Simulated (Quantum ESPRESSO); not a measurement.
# GdSn3: parallel and opposed starts

Aim: find out which collinear order of GdSn3 costs least.

Program: Quantum ESPRESSO 7.5. Level of theory: PBE with U = 4.8 eV on Gd f (atomic projectors); plane waves with SSSP 1.3 efficiency PBE potentials, no spin-orbit coupling. Results are calculated unless marked as measured.

Report form: the programs' logs are mostly left out.

### Step 1. Starting point

Symmetry: Pm-3m, No. 221, cubic system. The conventional cell has a = 4.670 Å, b = 4.670 Å, c = 4.670 Å, α = 90.00°, β = 90.00°, γ = 90.00°. Gd has 12 Sn at 3.30 Å nearest. Sn has 4 Gd at 3.30 Å and 8 Sn at 3.30 Å nearest. Farther neighbours are not listed.

Structure file:

```cif
data_structure
_symmetry_space_group_name_H-M 'Pm-3m'
_symmetry_Int_Tables_number 221
_cell_length_a 4.6700
_cell_length_b 4.6700
_cell_length_c 4.6700
_cell_angle_alpha 90.000
_cell_angle_beta 90.000
_cell_angle_gamma 90.000
_cell_volume 101.85
loop_
_atom_site_label
_atom_site_type_symbol
_atom_site_symmetry_multiplicity
_atom_site_Wyckoff_symbol
_atom_site_fract_x
_atom_site_fract_y
_atom_site_fract_z
_atom_site_occupancy
Gd1 Gd 1 a 0.00000 0.00000 0.00000 1
Sn1 Sn 3 c 0.00000 0.50000 0.50000 1
```

The cell comes from the Crystallography Open Database.

The settings of this session are cheaper than careful work needs (see the inputs), so it shows what such settings give, not the properties of the crystal.

### Step 2. Start 1: ferro +

The signs are those of the starting moments on the seeded atoms, the atoms that are given a moment.

Input file pw.in:

```
&CONTROL
  calculation = 'scf'
  prefix = 'pwscf'
  outdir = './tmp'
  pseudo_dir = './pseudo'
  disk_io = 'nowf'
/
&SYSTEM
  ibrav = 0
  celldm(1) = 8
  nat = 4
  ntyp = 2
  ecutwfc = 60
  ecutrho = 480
  nbnd = 43
  occupations = 'smearing'
  smearing = 'fd'
  degauss = 0.00734986
  nspin = 2
  starting_magnetization(1) = 0.3889
  starting_magnetization(2) = 0
/
&ELECTRONS
  conv_thr = 8d-09
  electron_maxstep = 150
  mixing_beta = 0.3
/
ATOMIC_SPECIES
Gd    157.2500 Gd.paw.z_18.atompaw.wentzcovitch.v1.2.upf
Sn    118.7100 Sn_pbe_v1.uspp.F.UPF
CELL_PARAMETERS alat
   1.1031276252503    0.0000000000000    0.0000000000000
   0.0000000000000    1.1031276252503    0.0000000000000
   0.0000000000000    0.0000000000000    1.1031276252503
ATOMIC_POSITIONS crystal
Gd      0.0000000000    0.0000000000    0.0000000000
Sn      0.0000000000    0.5000000000    0.5000000000
Sn      0.5000000000    0.0000000000    0.5000000000
Sn      0.5000000000    0.5000000000    0.0000000000
K_POINTS automatic
4 4 4 0 0 0
HUBBARD {atomic}
U Gd-4f 4.8000
```

Started as:

```console
> OMP_NUM_THREADS=1 mpirun -n 4 pw.x -nk 4 -in pw.in > pw.out
```

Wall time 54 s (4 MPI ranks of Arm Neoverse V2, shared host); peak memory 1.7 GiB; 3.6 min of CPU time.

Spin moment in the atom's sphere by atom:

```csv
atom,spin moment in the atom's sphere (μB)
Gd1,7.11
Sn2,-0.01
Sn3,-0.01
Sn4,-0.01
```

Read from the output:

```yaml
smearing_term_ts: 0.07752 eV
magnetization: 7.143 μB
absolute_magnetization: 7.266 μB
final_state: ferromagnetic
```

### Step 3. Run 2 (antiferro q=(1/2,1/2,1/2) +−)

This order needs a doubled cell of 8 atoms. The wavevector q is in fractions of the reciprocal vectors of the crystal's primitive cell, as the cells of these inputs are built from it; moments change sign between cells as cos(2π q·R).

Input file pw.in:

```
&CONTROL
  calculation = 'scf'
  prefix = 'pwscf'
  outdir = './tmp'
  pseudo_dir = './pseudo'
  disk_io = 'nowf'
/
&SYSTEM
  ibrav = 0
  celldm(1) = 8
  nat = 8
  ntyp = 3
  ecutwfc = 60
  ecutrho = 480
  nbnd = 74
  occupations = 'smearing'
  smearing = 'fd'
  degauss = 0.00734986
  nspin = 2
  starting_magnetization(1) = 0.3889
  starting_magnetization(2) = -0.3889
  starting_magnetization(3) = 0
/
&ELECTRONS
  conv_thr = 1.6d-08
  electron_maxstep = 150
  mixing_beta = 0.3
/
ATOMIC_SPECIES
Gd1   157.2500 Gd.paw.z_18.atompaw.wentzcovitch.v1.2.upf
Gd2   157.2500 Gd.paw.z_18.atompaw.wentzcovitch.v1.2.upf
Sn    118.7100 Sn_pbe_v1.uspp.F.UPF
CELL_PARAMETERS alat
   2.2062552505006    0.0000000000000    0.0000000000000
   1.1031276252503    1.1031276252503    0.0000000000000
   1.1031276252503    0.0000000000000    1.1031276252503
ATOMIC_POSITIONS crystal
Gd1     0.0000000000    0.0000000000    0.0000000000
Gd2     0.5000000000    0.0000000000    0.0000000000
Sn      0.5000000000    0.5000000000    0.5000000000
Sn      0.0000000000    0.5000000000    0.5000000000
Sn      0.0000000000    0.0000000000    0.5000000000
Sn      0.5000000000    0.0000000000    0.5000000000
Sn      0.0000000000    0.5000000000    0.0000000000
Sn      0.5000000000    0.5000000000    0.0000000000
K_POINTS automatic
2 4 4 0 0 0
HUBBARD {atomic}
U Gd1-4f 4.8000
U Gd2-4f 4.8000
```

Run time: 3.4 min. Hardware: 4 MPI ranks; peak memory 3.3 GiB; 14 min of CPU time.

Spin moment in the atom's sphere by atom:

```csv
atom,spin moment in the atom's sphere (μB)
Gd1,7.14
Gd2,-7.14
Sn3,0.00
Sn4,0.00
Sn5,0.00
Sn6,0.00
Sn7,0.00
Sn8,0.00
```

Read from the output:

```yaml
smearing_term_ts: 0.1645 eV
magnetization: 0 μB
absolute_magnetization: 14.63 μB
final_state: antiferromagnetic
```

### Step 4. Run 3 (antiferro q=(0,0,1/2) +−)

This order needs a doubled cell of 8 atoms.

Input file pw.in:

```
&CONTROL
  calculation = 'scf'
  prefix = 'pwscf'
  outdir = './tmp'
  pseudo_dir = './pseudo'
  disk_io = 'nowf'
/
&SYSTEM
  ibrav = 0
  celldm(1) = 8
  nat = 8
  ntyp = 3
  ecutwfc = 60
  ecutrho = 480
  nbnd = 74
  occupations = 'smearing'
  smearing = 'fd'
  degauss = 0.00734986
  nspin = 2
  starting_magnetization(1) = 0.3889
  starting_magnetization(2) = -0.3889
  starting_magnetization(3) = 0
/
&ELECTRONS
  conv_thr = 1.6d-08
  electron_maxstep = 150
  mixing_beta = 0.3
/
ATOMIC_SPECIES
Gd1   157.2500 Gd.paw.z_18.atompaw.wentzcovitch.v1.2.upf
Gd2   157.2500 Gd.paw.z_18.atompaw.wentzcovitch.v1.2.upf
Sn    118.7100 Sn_pbe_v1.uspp.F.UPF
CELL_PARAMETERS alat
   1.1031276252503    0.0000000000000    0.0000000000000
   0.0000000000000    1.1031276252503    0.0000000000000
   0.0000000000000    0.0000000000000    2.2062552505006
ATOMIC_POSITIONS crystal
Gd1     0.0000000000    0.0000000000    0.0000000000
Gd2     0.0000000000    0.0000000000    0.5000000000
Sn      0.0000000000    0.5000000000    0.2500000000
Sn      0.0000000000    0.5000000000    0.7500000000
Sn      0.5000000000    0.0000000000    0.2500000000
Sn      0.5000000000    0.0000000000    0.7500000000
Sn      0.5000000000    0.5000000000    0.0000000000
Sn      0.5000000000    0.5000000000    0.5000000000
K_POINTS automatic
4 4 2 0 0 0
HUBBARD {atomic}
U Gd1-4f 4.8000
U Gd2-4f 4.8000
```

It took 4.5 min on 4 MPI ranks; peak memory 3.4 GiB; 18 min of CPU time.

Spin moment in the atom's sphere by atom:

```csv
atom,spin moment in the atom's sphere (μB)
Gd1,7.16
Gd2,-7.16
Sn3,0.00
Sn4,0.00
Sn5,0.00
Sn6,0.00
Sn7,-0.02
Sn8,0.02
```

This step gave:

```
smearing term TS       : 0.1556 eV
magnetization          : 0 μB
absolute magnetization : 14.82 μB
final state            : antiferromagnetic
```

### Step 5. Start 4: antiferro q=(0,1/2,1/2) +−

The cell is doubled to 8 atoms to hold this order.

Input file pw.in:

```
&CONTROL
  calculation = 'scf'
  prefix = 'pwscf'
  outdir = './tmp'
  pseudo_dir = './pseudo'
  disk_io = 'nowf'
/
&SYSTEM
  ibrav = 0
  celldm(1) = 8
  nat = 8
  ntyp = 3
  ecutwfc = 60
  ecutrho = 480
  nbnd = 74
  occupations = 'smearing'
  smearing = 'fd'
  degauss = 0.00734986
  nspin = 2
  starting_magnetization(1) = 0.3889
  starting_magnetization(2) = -0.3889
  starting_magnetization(3) = 0
/
&ELECTRONS
  conv_thr = 1.6d-08
  electron_maxstep = 150
  mixing_beta = 0.3
/
ATOMIC_SPECIES
Gd1   157.2500 Gd.paw.z_18.atompaw.wentzcovitch.v1.2.upf
Gd2   157.2500 Gd.paw.z_18.atompaw.wentzcovitch.v1.2.upf
Sn    118.7100 Sn_pbe_v1.uspp.F.UPF
CELL_PARAMETERS alat
   1.1031276252503    0.0000000000000    0.0000000000000
   0.0000000000000    2.2062552505006    0.0000000000000
   0.0000000000000    1.1031276252503    1.1031276252503
ATOMIC_POSITIONS crystal
Gd1     0.0000000000    0.0000000000    0.0000000000
Gd2     0.0000000000    0.5000000000    0.0000000000
Sn      0.0000000000    0.0000000000    0.5000000000
Sn      0.0000000000    0.5000000000    0.5000000000
Sn      0.5000000000    0.7500000000    0.5000000000
Sn      0.5000000000    0.2500000000    0.5000000000
Sn      0.5000000000    0.2500000000    0.0000000000
Sn      0.5000000000    0.7500000000    0.0000000000
K_POINTS automatic
4 2 4 0 0 0
HUBBARD {atomic}
U Gd1-4f 4.8000
U Gd2-4f 4.8000
```

The job ended after 5.1 min (4 MPI ranks; peak memory 3.5 GiB).

Numbers from this step:

* smearing term TS: 0.1623 eV
* magnetization: 0 μB
* absolute magnetization: 14.69 μB
* final state: antiferromagnetic
* largest moment: 7.143 μB

### Step 6. Run 5, typed as no spin polarisation

Input file pw.in:

```
&CONTROL
  calculation = 'scf'
  prefix = 'pwscf'
  outdir = './tmp'
  pseudo_dir = './pseudo'
  disk_io = 'nowf'
/
&SYSTEM
  ibrav = 0
  celldm(1) = 8
  nat = 4
  ntyp = 2
  ecutwfc = 60
  ecutrho = 480
  nbnd = 39
  occupations = 'smearing'
  smearing = 'fd'
  degauss = 0.00734986
/
&ELECTRONS
  conv_thr = 8d-09
  electron_maxstep = 150
  mixing_beta = 0.3
/
ATOMIC_SPECIES
Gd    157.2500 Gd.paw.z_18.atompaw.wentzcovitch.v1.2.upf
Sn    118.7100 Sn_pbe_v1.uspp.F.UPF
CELL_PARAMETERS alat
   1.1031276252503    0.0000000000000    0.0000000000000
   0.0000000000000    1.1031276252503    0.0000000000000
   0.0000000000000    0.0000000000000    1.1031276252503
ATOMIC_POSITIONS crystal
Gd      0.0000000000    0.0000000000    0.0000000000
Sn      0.0000000000    0.5000000000    0.5000000000
Sn      0.5000000000    0.0000000000    0.5000000000
Sn      0.5000000000    0.5000000000    0.0000000000
K_POINTS automatic
4 4 4 0 0 0
HUBBARD {atomic}
U Gd-4f 4.8000
```

Wall time 85 s (4 MPI ranks); peak memory 1.6 GiB; 5.6 min of CPU time.

This step gave:

```
smearing term TS : 0.3206 eV
final state      : non-magnetic (no spin polarisation)
```

### Step 7. The states side by side

An order is kept where moments of 0.15 μB or more survive with the typed signs; meshes match where a doubled cell samples the same k points as the first cell.

Orders:

```csv
start,final state,typed order kept,energy over the lowest (meV a seeded atom),largest site moment (μB),net moment (μB a cell of the first run),mesh matched,CPU time (s)
ferro +,ferromagnetic,yes,15.6,7.111,7.143,yes,217.5
"antiferro q=(1/2,1/2,1/2) +-",antiferromagnetic,yes,8.435,7.141,0,yes,819.1
"antiferro q=(0,0,1/2) +-",antiferromagnetic,yes,0,7.163,0,yes,1090
"antiferro q=(0,1/2,1/2) +-",antiferromagnetic,yes,6.831,7.143,0,yes,1218
no spin polarisation,non-magnetic,-,10007,0,0,yes,337.8
```

### Step 8. Occupations of the corrected shells in the lowest state

Occupations of the Hubbard shells:

```csv
block,type,shell,spin,electrons,occupation numbers
1,Gd1,4f,up,7.002,1.000 1.000 1.000 1.000 1.000 1.000 1.000
1,Gd1,4f,down,0.0462,0.004 0.004 0.005 0.005 0.009 0.009 0.009
2,Gd2,4f,up,0.0462,0.004 0.004 0.005 0.005 0.009 0.009 0.009
2,Gd2,4f,down,7.002,1.000 1.000 1.000 1.000 1.000 1.000 1.000
```

### Step 9. What came out

| Item | Value |
| --- | --- |
| lowest state found | antiferromagnetic (from antiferro q=(0,0,1/2) +-) |
| largest site moment | 7.16 μB |
| next state with moments | antiferromagnetic, 6.83 meV a seeded atom higher |
| state without moments (under the same U) | 10007 meV a seeded atom higher |

In words: Under a U the spinless run pays the Hubbard penalty of a partly filled shell, so its energy overstates what forming the moments gains. The smearing terms TS of the orders run from 78 to 82 meV a seeded atom, so the differences would change at a smaller width: an order with a larger TS is lowered more by the smearing. This is the lowest of 5 collinear or spinless starts, no proof of the ground state. The 4f shell is half filled, so the spin-only picture is fair. Energies are free energies at an electronic temperature of 1160 K, which lowers moments and differences where the moments are itinerant.

[Logs and program files are shortened in this print: banners, set-up blocks, solver, clock and traceback lines can be left out without a mark of their own.]

[Logs are printed without paths, hosts, clocks, repeated set-up lines and the standing remarks that a program may print on its own settings, such as how far it seeks lower states.]

[Hosts, paths, dates, database ids (printed as entryN), source tags and the programs' standing remarks are cut or masked in the printed files.]

[Where a cell is said to come from a database of computed structures, the database is the Materials Project.]
